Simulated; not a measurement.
# HfNCl (layers cut from the bulk crystal): band gap by G0W0 on PBE, part 2 of 2

Wanted: the fundamental gap of HfNCl (layers cut from the bulk crystal) with a many-body correction, and what it costs.

PBE, then G0W0 on it, plane waves, PAW. Known limits of the many-body steps: not at the basis limit; coarse mesh for a sheet; no spin-orbit coupling.

So far. Step 3 (Bands along the symmetry lines): The gap is indirect, with the least direct gap 0.17 eV higher.

### 4. G0W0 on the 6×6×1 mesh

G0W0 replaces the xc potential by the self-energy, built once from these orbitals. Only a window of levels is corrected, while the sums run over the empty bands that the input names. This step takes PAW set soft_1 files.

This step: G0W0 on PBE, plane waves, PAW; PAW set soft_1.

input.yaml reads:

```yaml
crystal:
  lattice:
    - [3.5745666342, 0.0, 0.0]
    - [-1.7872833171, 3.0956655128, 0.0]
    - [0.0, 0.0, 35.7]
  atoms:
    - { symbol: Cl, position: [0.6085988833, 0.3914011167, 0.4126051116] }
    - { symbol: Hf, position: [0.9419322167, 0.0580677833, 0.4633982481] }
    - { symbol: "N", position: [0.27526555, 0.72473445, 0.4759285467] }
    - { symbol: "N", position: [0.9419322167, 0.0580677833, 0.5240714533] }
    - { symbol: Hf, position: [0.27526555, 0.72473445, 0.5366017519] }
    - { symbol: Cl, position: [0.6085988833, 0.3914011167, 0.5873948884] }
  periodic: [true, true, false]
kpoints:
  mp_grid: { grid: [6, 6, 1] }
hamiltonian:
  xc: pbe
  pseudopotentials: { kind: paw, paw: { folder: soft_1 } }
scf:
  occupations: { method: fixed }
  convergence: { dr2_threshold: 1.0e-10 }
gw:
  n_empty_bands: 470
  ecut_chi: 65.0
  qp_bands: [v2, c2]
  qp_kpoints: band_edges
  screening: { model: contour_deformation }
```

Run with:

```sh
> dft run input.yaml --threads 4 --pin off --max-ram 17510MiB --backend cpu --events-out ev --progress --plain --runs-dir out
```

Numbers of over 12 decimals in the logs are rounded to 6 here.

The log of the run:

```text
[...]
Crystal: 6 atoms, lattice volume = 395.044 Å³
Basis set: ecut = 420 eV, 7613 PW (Γ)
Bands: 46, of which v1, the nominal top of the filled ones, is band 38 counted from 1 (37 counted from 0)
Symmetry: 12 space group operations
[...]
k-points: 7 of 36
[...]
SCF iter   1: F=—  HF=-34389.671018 eV  |F-HF|=—  |Δ(HF+E_count)|=         —  Δρ=7.15e-2  dr2=2.80e1  ethr=3.10e-3  ⟨swp⟩=6.7  Hψ=1547  notcnv=0  defer=41
[...]
SCF iter  13: F=-34382.333239 eV  HF=-34382.333239 eV  |F-HF|=4.51e-10  |Δ(HF+E_count)|=  1.75e-10  Δρ=8.33e-8  dr2=3.73e-11  ethr=1.00e-12  ⟨swp⟩=21.9  Hψ=1979  notcnv=0
SCF 1 converged in 13 iterations: F = -34382.333239 eV  dr2 = 3.73e-11
[...]
G₀W₀ screening: q 1/7
[... further progress lines ...]
SCF converged after 13 iterations
Free energy (F): -34382.333239 eV
[...]
Internal energy: -34382.333239 eV  (E = F + TS)
E sigma→0 (E₀):  -34382.333239 eV
Fermi energy:    -6.706746 eV
[...]
--- Band table (eV; the first three rows and the last of 7) ---
  k-point 0: bands = [... 34 lower, -7.9932, -7.9464, -7.9464, -6.7067, -3.1974, -3.1974, -2.7174, -2.0833, ... 4 higher]
  k-point 1: bands = [... 34 lower, -8.3624, -8.3298, -7.9856, -6.8453, -3.0338, -3.0186, -2.4751, -1.8679, ... 4 higher]
  k-point 2: bands = [... 34 lower, -8.6345, -8.1818, -7.8216, -7.2130, -2.6826, -2.6551, -2.0884, -1.4986, ... 4 higher]
  k-point 6: bands = [... 34 lower, -8.8953, -7.9924, -7.9924, -6.8752, -4.3359, -3.1445, -1.3778, -1.3778, ... 4 higher]
  ° read free of the cell's end (the report's vacuum.weakly_bound_levels)
--- G₀W₀: contour deformation, 6 samples at zero and on the imaginary axis and 2 off it, 36 q-points, 470 empty bands' worth ---
  eigenvalues of the whole cell's RPA ε∞ on this k-mesh (on a slab, of 1 + 4πα/V) = 1.1923, 2.1666, 2.1666; static W/v taken at q = 0 is 0.612994
  bands read: the sum over 508 bands ends inside a degenerate multiplet in 1 slot, whose members it reads at an even weight; the widest, k=0: bands 508 to 509 (counted from 1) at 1/2 each
  gw.qp_kpoints: band_edges: 7 of 7 stored k-points solved, in 1 pass; an edge of the gap read off the rows below is read off those points alone
    ik  band        ε_KS         Σx   Σc(E_QP)       V_xc       Z   E_QP_lin       E_QP  E_QP is
     0    37     -7.9464   -21.7507     2.9991   -17.7788  0.7754    -8.9340    -8.9193  root
     0    38     -6.7067   -20.9110     2.6498   -17.9002  0.7762    -7.0694    -7.0678  root
     0    39     -3.1974   -11.0325    -4.4868   -16.6016  0.7983    -2.0983    -2.1152  root
     0    40     -3.1974   -11.0325    -4.4868   -16.6016  0.7983    -2.0983    -2.1152  root
     1    37     -7.9856   -21.6161     2.9985   -17.7479  0.7734    -8.8670    -8.8552  root
     1    38     -6.8453   -21.1940     2.6967   -18.0697  0.7752    -7.2752    -7.2729  root
     1    39     -3.0338   -11.0316    -4.1883   -16.2944  0.7996    -1.9435    -1.9594  root
     1    40     -3.0186   -11.4412    -4.4268   -16.9658  0.7962    -1.9032    -1.9210  root
     2    37     -7.8216   -21.9172     3.0854   -18.3495  0.7680    -8.3073    -8.3039  root
     2    38     -7.2130   -21.4142     2.9034   -18.0484  0.7716    -7.6783    -7.6754  root
     2    39     -2.6826   -11.2100    -4.0913   -16.4165  0.7944    -1.5490    -1.5674  root
     2    40     -2.6551   -11.8560    -4.4625   -17.4543  0.7915    -1.4987    -1.5194  root
     3    37     -7.3477   -22.4486     3.1235   -19.0272  0.7688    -7.6468    -7.6457  root
     3    38     -7.2298   -21.8065     3.0619   -18.3267  0.7695    -7.6501    -7.6477  root
     3    39     -3.1255   -10.5978    -3.9919   -15.6231  0.7993    -2.0778    -2.0921  root
     3    40     -2.3892   -11.9453    -4.6530   -17.7561  0.7859    -1.2071    -1.2315  root
     4    37     -8.1033   -21.4146     3.1000   -17.7813  0.7659    -8.6412    -8.6367  root
     4    38     -7.1314   -21.4015     2.8392   -18.0904  0.7727    -7.6063    -7.6033  root
     4    39     -3.0188   -11.4857    -4.2293   -16.8146  0.7962    -1.9019    -1.9193  root
     4    40     -2.5132   -11.7470    -4.2182   -17.1100  0.7915    -1.3480    -1.3684  root
     5    37     -7.5467   -21.6457     3.0542   -18.1383  0.7681    -8.0029    -7.9999  root
     5    38     -7.1452   -22.2400     3.0836   -18.8207  0.7707    -7.4823    -7.4809  root
     5    39     -3.6700   -11.4343    -3.8243   -16.3091  0.8007    -2.6058    -2.6194  root
     5    40     -2.5662   -11.3758    -4.3307   -16.7937  0.7933    -1.4600    -1.4791  root
     6    37     -7.9924   -21.6172     3.1828   -17.9081  0.7634    -8.5231    -8.5186  root
     6    38     -6.8752   -22.3422     3.0980   -18.9495  0.7730    -7.1709    -7.1698  root
     6    39     -4.3359   -11.7482    -3.5112   -16.2631  0.8048    -3.3214    -3.3323  root
     6    40     -3.1445   -11.1111    -4.2444   -16.3975  0.7998    -2.0869    -2.1025  root
```

It took 3.4 min on 4 threads of Arm Neoverse V2, shared host; peak memory 3.3 GiB; 13 min of CPU time.

This step gave:

```
bands summed                                 : 508
plane waves in the screening matrix          : 497
q-points in the mesh                         : 36
G0W0 gap on the mesh                         : 3.735 eV
k of the valence top                         : 0, 0, 0
k of the conduction bottom                   : 0.3333, 0.3333, 0
starting gap on the mesh                     : 2.371 eV
Z at the valence top                         : 0.7762
Z at the conduction bottom                   : 0.8048
least direct G0W0 gap on the computed points : 3.838 eV
```

The gap on the mesh goes from 2.37 eV to 3.74 eV, a correction of +1.36 eV. Between the two edge states, bare exchange in place of the xc potential would open the gap by 7.53 eV, and correlation takes back 6.16 eV.

Limits: finite bands, cutoff and mesh; coarse mesh for a sheet; no spin-orbit coupling. v1 is the top filled band, c1 the lowest empty one. Levels before and after the correction, in eV, zero at the valence-band top of each column:

|  | conduction bottom | valence top |
| --- | --- | --- |
| Kohn-Sham | 2.37 | 0.00 |
| G0W0 | 3.74 | 0.00 |

```csv
,level,occupation,energy (eV)
Kohn-Sham,Γ v2,2,-1.240
Kohn-Sham,Γ v1,2,0.000
Kohn-Sham,Γ c1-c2,0,3.509
Kohn-Sham,(0.333 0.333 0) v2,2,-1.286
Kohn-Sham,(0.333 0.333 0) v1,2,-0.169
Kohn-Sham,(0.333 0.333 0) c1,0,2.371
Kohn-Sham,(0.333 0.333 0) c2,0,3.562
G0W0,Γ v2,2,-1.851
G0W0,Γ v1,2,0.000
G0W0,Γ c1-c2,0,4.953
G0W0,(0.333 0.333 0) v2,2,-1.451
G0W0,(0.333 0.333 0) v1,2,-0.102
G0W0,(0.333 0.333 0) c1,0,3.735
G0W0,(0.333 0.333 0) c2,0,4.965
```

How the two edges are built up, in eV (the quasiparticle level is the starting level plus Σx plus Σc less Vxc):

| run | edge | start | Σx | Σc | Vxc | Z | QP |
| --- | --- | --- | --- | --- | --- | --- | --- |
| G0W0 | valence top | -6.71 | -20.91 | 2.65 | -17.90 | 0.78 | -7.07 |
| G0W0 | conduction bottom | -4.34 | -11.75 | -3.51 | -16.26 | 0.80 | -3.33 |

### 5. What spin-orbit coupling does to the gap

Spin-orbit coupling can split or shift the edges; a non-collinear run measures by how much.

This step: DFT, PBE with spin-orbit coupling, plane waves, PAW; PAW set soft_1.

input.yaml: that of step 4 with these lines changed.

```diff
@@ -14,14 +14,22 @@
 kpoints:
-  mp_grid: { grid: [6, 6, 1] }
+  mp_grid: { grid: [9, 9, 1] }
+  band_path:
+    path:
+      - [0, 0, 0]
+      - [0.5, 0, 0]
+      - [0.3333333333333, 0.3333333333333, 0]
+      - [0, 0, 0]
+    npoints: 10
 hamiltonian:
   xc: pbe
-  pseudopotentials: { kind: paw, paw: { folder: soft_1 } }
+  pseudopotentials: { kind: paw_fr, paw: { folder: soft_1 } }
 scf:
   occupations: { method: fixed }
-  convergence: { dr2_threshold: 1.0e-10 }
-gw:
-  n_empty_bands: 470
-  ecut_chi: 65.0
-  qp_bands: [v2, c2]
-  qp_kpoints: band_edges
-  screening: { model: contour_deformation }
+  n_extra_bands: 12
+magnetization:
+  noncollinear: true
+  spin_orbit: true
+output:
+  eigenvalues: true
+  forces: true
+  stress: true
```

The log of the run:

```text
[...]
non-collinear run that drives no moment, with spin-orbit: no starting moment large enough to seed its density (crystal.atoms[].spin), no starting occupations that ask for one, no magnetisation constraint and no magnetic field, so the semilocal B_xc is pinned to zero
Crystal: 6 atoms, lattice volume = 395.044 Å³
Basis set: ecut = 420 eV, 7613 PW (Γ), exchange–correlation on 48×48×480 points (8 copies of the dense FFT grid, shifted against one another)
Bands: 88, of which v1, the nominal top of the filled ones, is band 76 counted from 1 (75 counted from 0)
Symmetry: 12 space group operations + 12 with time reversal
[...]
k-points: 12 of 81
Projection manifold: j_resolved (fully-relativistic pseudo-atomic orbitals)
[...]
SCF iter   1: F=—  HF=-34426.932591 eV  |F-HF|=—  |Δ(HF+E_count)|=         —  Δρ=7.13e-2  dr2=2.79e1  dr2_m=0.00e0 (ungated)  ethr=3.10e-3  |M|=0.00e0 ∫|m|=0.00e0 μB  |m|>n=0.0e0 m-floor=0.0e0 τ_xc=0.0e0  β_m=0.30  ⟨swp⟩=7.2  Hψ=3025  notcnv=0  defer=92
[...]
spin=Noncollinear: Resta preconditioning applied to the charge; magnetization (m_x, m_y, m_z) channels mix plain (no charge-response kernel on spin).
SCF iter   2: F=—  HF=-34420.039035 eV  |F-HF|=—  |Δ(HF+E_count)|=    6.89e0  Δρ=2.08e-2  dr2=2.00e0  dr2_m=0.00e0 (ungated)  ethr=3.10e-3  |M|=0.00e0 ∫|m|=0.00e0 μB  |m|>n=0.0e0 m-floor=0.0e0 τ_xc=0.0e0  β_m=0.34  ⟨swp⟩=4.2  Hψ=1266  notcnv=0  defer=96
[...]
SCF iter  10: F=-34419.621802 eV  HF=-34419.621802 eV  |F-HF|=1.44e-8  |Δ(HF+E_count)|=   1.19e-7  Δρ=2.88e-6  dr2=3.37e-8  dr2_m=0.00e0 (ungated)  ethr=1.32e-10  |M|=0.00e0 ∫|m|=0.00e0 μB  |m|>n=0.0e0 m-floor=0.0e0 τ_xc=0.0e0  ⟨swp⟩=25.2  Hψ=5066  notcnv=0
SCF 1 converged in 10 iterations: F = -34419.621802 eV  dr2 = 3.37e-8
[...]
SCF converged after 10 iterations
Magnetization: |M| = 0.0000 μB,  M = (+0.0000, +0.0000, +0.0000) μB
Absolute magnetization: 0.0000 μB (∫|m|)
  site 0: m = (+0.0000, +0.0000, +0.0000) μB, |m| = 0.0000 μB  (R = 1.13 Å)
  site 1: m = (+0.0000, +0.0000, +0.0000) μB, |m| = 0.0000 μB  (R = 0.87 Å)
  site 2: m = (+0.0000, +0.0000, +0.0000) μB, |m| = 0.0000 μB  (R = 0.87 Å)
  site 3: m = (+0.0000, +0.0000, +0.0000) μB, |m| = 0.0000 μB  (R = 0.87 Å)
  site 4: m = (+0.0000, +0.0000, +0.0000) μB, |m| = 0.0000 μB  (R = 0.87 Å)
  site 5: m = (+0.0000, +0.0000, +0.0000) μB, |m| = 0.0000 μB  (R = 1.13 Å)
Free energy (F): -34419.621802 eV
[...]
Internal energy: -34419.621802 eV  (E = F + TS)
E sigma→0 (E₀):  -34419.621802 eV
Fermi energy:    -6.701656 eV
[...]
--- Forces (eV/Å), atoms counted from 1 ---
  atom   1  Cl     0.00000000    -0.00000000    -0.09142043
  atom   2  Hf     0.00000000    -0.00000000    -0.05326184
  atom   3  N     -0.00000000     0.00000000    -0.02967585
  atom   4  N      0.00000000    -0.00000000     0.02967585
  atom   5  Hf     0.00000000     0.00000000     0.05326184
  atom   6  Cl     0.00000000     0.00000000     0.09142043
  max |Σ_I F_I| component: 2.78e-17 eV/Å
--- 2D stress c σ (N/m, compression-positive) ---
        1.911891       0.000000       0.000000
        0.000000       1.911891       0.000000
        0.000000       0.000000       0.000000
  P = ½ c Tr σ = 1.9119 N/m
--- Band table (eV; the first three rows and the last of 12) ---
  k-point 0: bands = [... 72 lower, -7.8781, -7.8781, -6.7017, -6.7017, -3.2502, -3.2502, -3.1451, -3.1451, ... 8 higher]
  k-point 1: bands = [... 72 lower, -7.9433, -7.9433, -6.7374, -6.7374, -3.1469, -3.1469, -3.0703, -3.0703, ... 8 higher]
  k-point 2: bands = [... 72 lower, -8.0025, -8.0025, -6.9863, -6.9863, -2.9264, -2.9264, -2.9110, -2.9110, ... 8 higher]
  k-point 11: bands = [... 72 lower, -7.9749, -7.9749, -6.8659, -6.8659, -4.3466, -4.3466, -3.1146, -3.1146, ... 8 higher]
```

It took 78 s on 4 threads; peak memory 2.3 GiB.

Numbers from this step:

```
filled bands                    : 76
gap                             : 2.354 eV
valence top at                  : k = (0.050, 0.000, 0.000)
conduction bottom at            : K
least direct gap                : 2.519 eV
cell height                     : 35.7 Å
thickness between outer atoms   : 6.240 Å
ionisation potential (top face) : 6.700 eV
electron affinity (top face)    : 4.347 eV
```

The gap stands −0.02 eV against PBE.

With spin-orbit coupling the PBE gap goes from 2.369 eV to 2.354 eV, a change of −0.016 eV, read at the same corners and edge points and on the mesh. Added to the G0W0 gap, 3.734 eV (3.735 eV on the mesh, less 0.001 eV for edges off it), it gives 3.718 eV.

### 6. What came out

- PBE gap: 2.37 eV, indirect
- G0W0 gap on the mesh: 3.74 eV, from k = Γ to k = (0.333, 0.333, 0.000)
- with the spin-orbit change: 3.72 eV
- GW settings: 6×6×1 mesh, 470 empty bands, screening to 65 eV, PAW set soft_1 files
- known limits: not at the basis limit; coarse mesh for a sheet

**Reading.** The correction moves the gap on the mesh from 2.37 eV to 3.74 eV (+1.36 eV): the valence edge shifts by −0.36 eV and the conduction edge by +1.00 eV on the run's own scale; in a sheet such absolute shifts are far from their band limit. Z is 0.78 and 0.80 at the edges, as usual for well-defined quasiparticles. The GW step took 3.4 min, about 37 times the 5.5 s of the PBE step. Bands and cutoff are finite, so the gap is not at the basis limit. The miss can reach some tenths of an eV and take either sign; the mesh is an error of its own. The mesh in the plane is coarse for a sheet; gap and any exciton binding can still move on denser ones.

[Paths, hosts, dates, memory and timing lines, banners, echoed tables and standing remarks are left out of the program output.]

[Logs are printed without paths, hosts, clocks, repeated set-up lines and the standing remarks that a program may print on its own settings, such as how far it seeks lower states.]

[Runs of the session that timed out or met a known fault of the program may be left out.]

[Cells called generated may have been cut or substituted from an entry of the Crystallography Open Database or the Materials Project.]

[Hosts, paths, dates, database ids (printed as entryN), source tags and the programs' standing remarks are cut or masked in the printed files.]
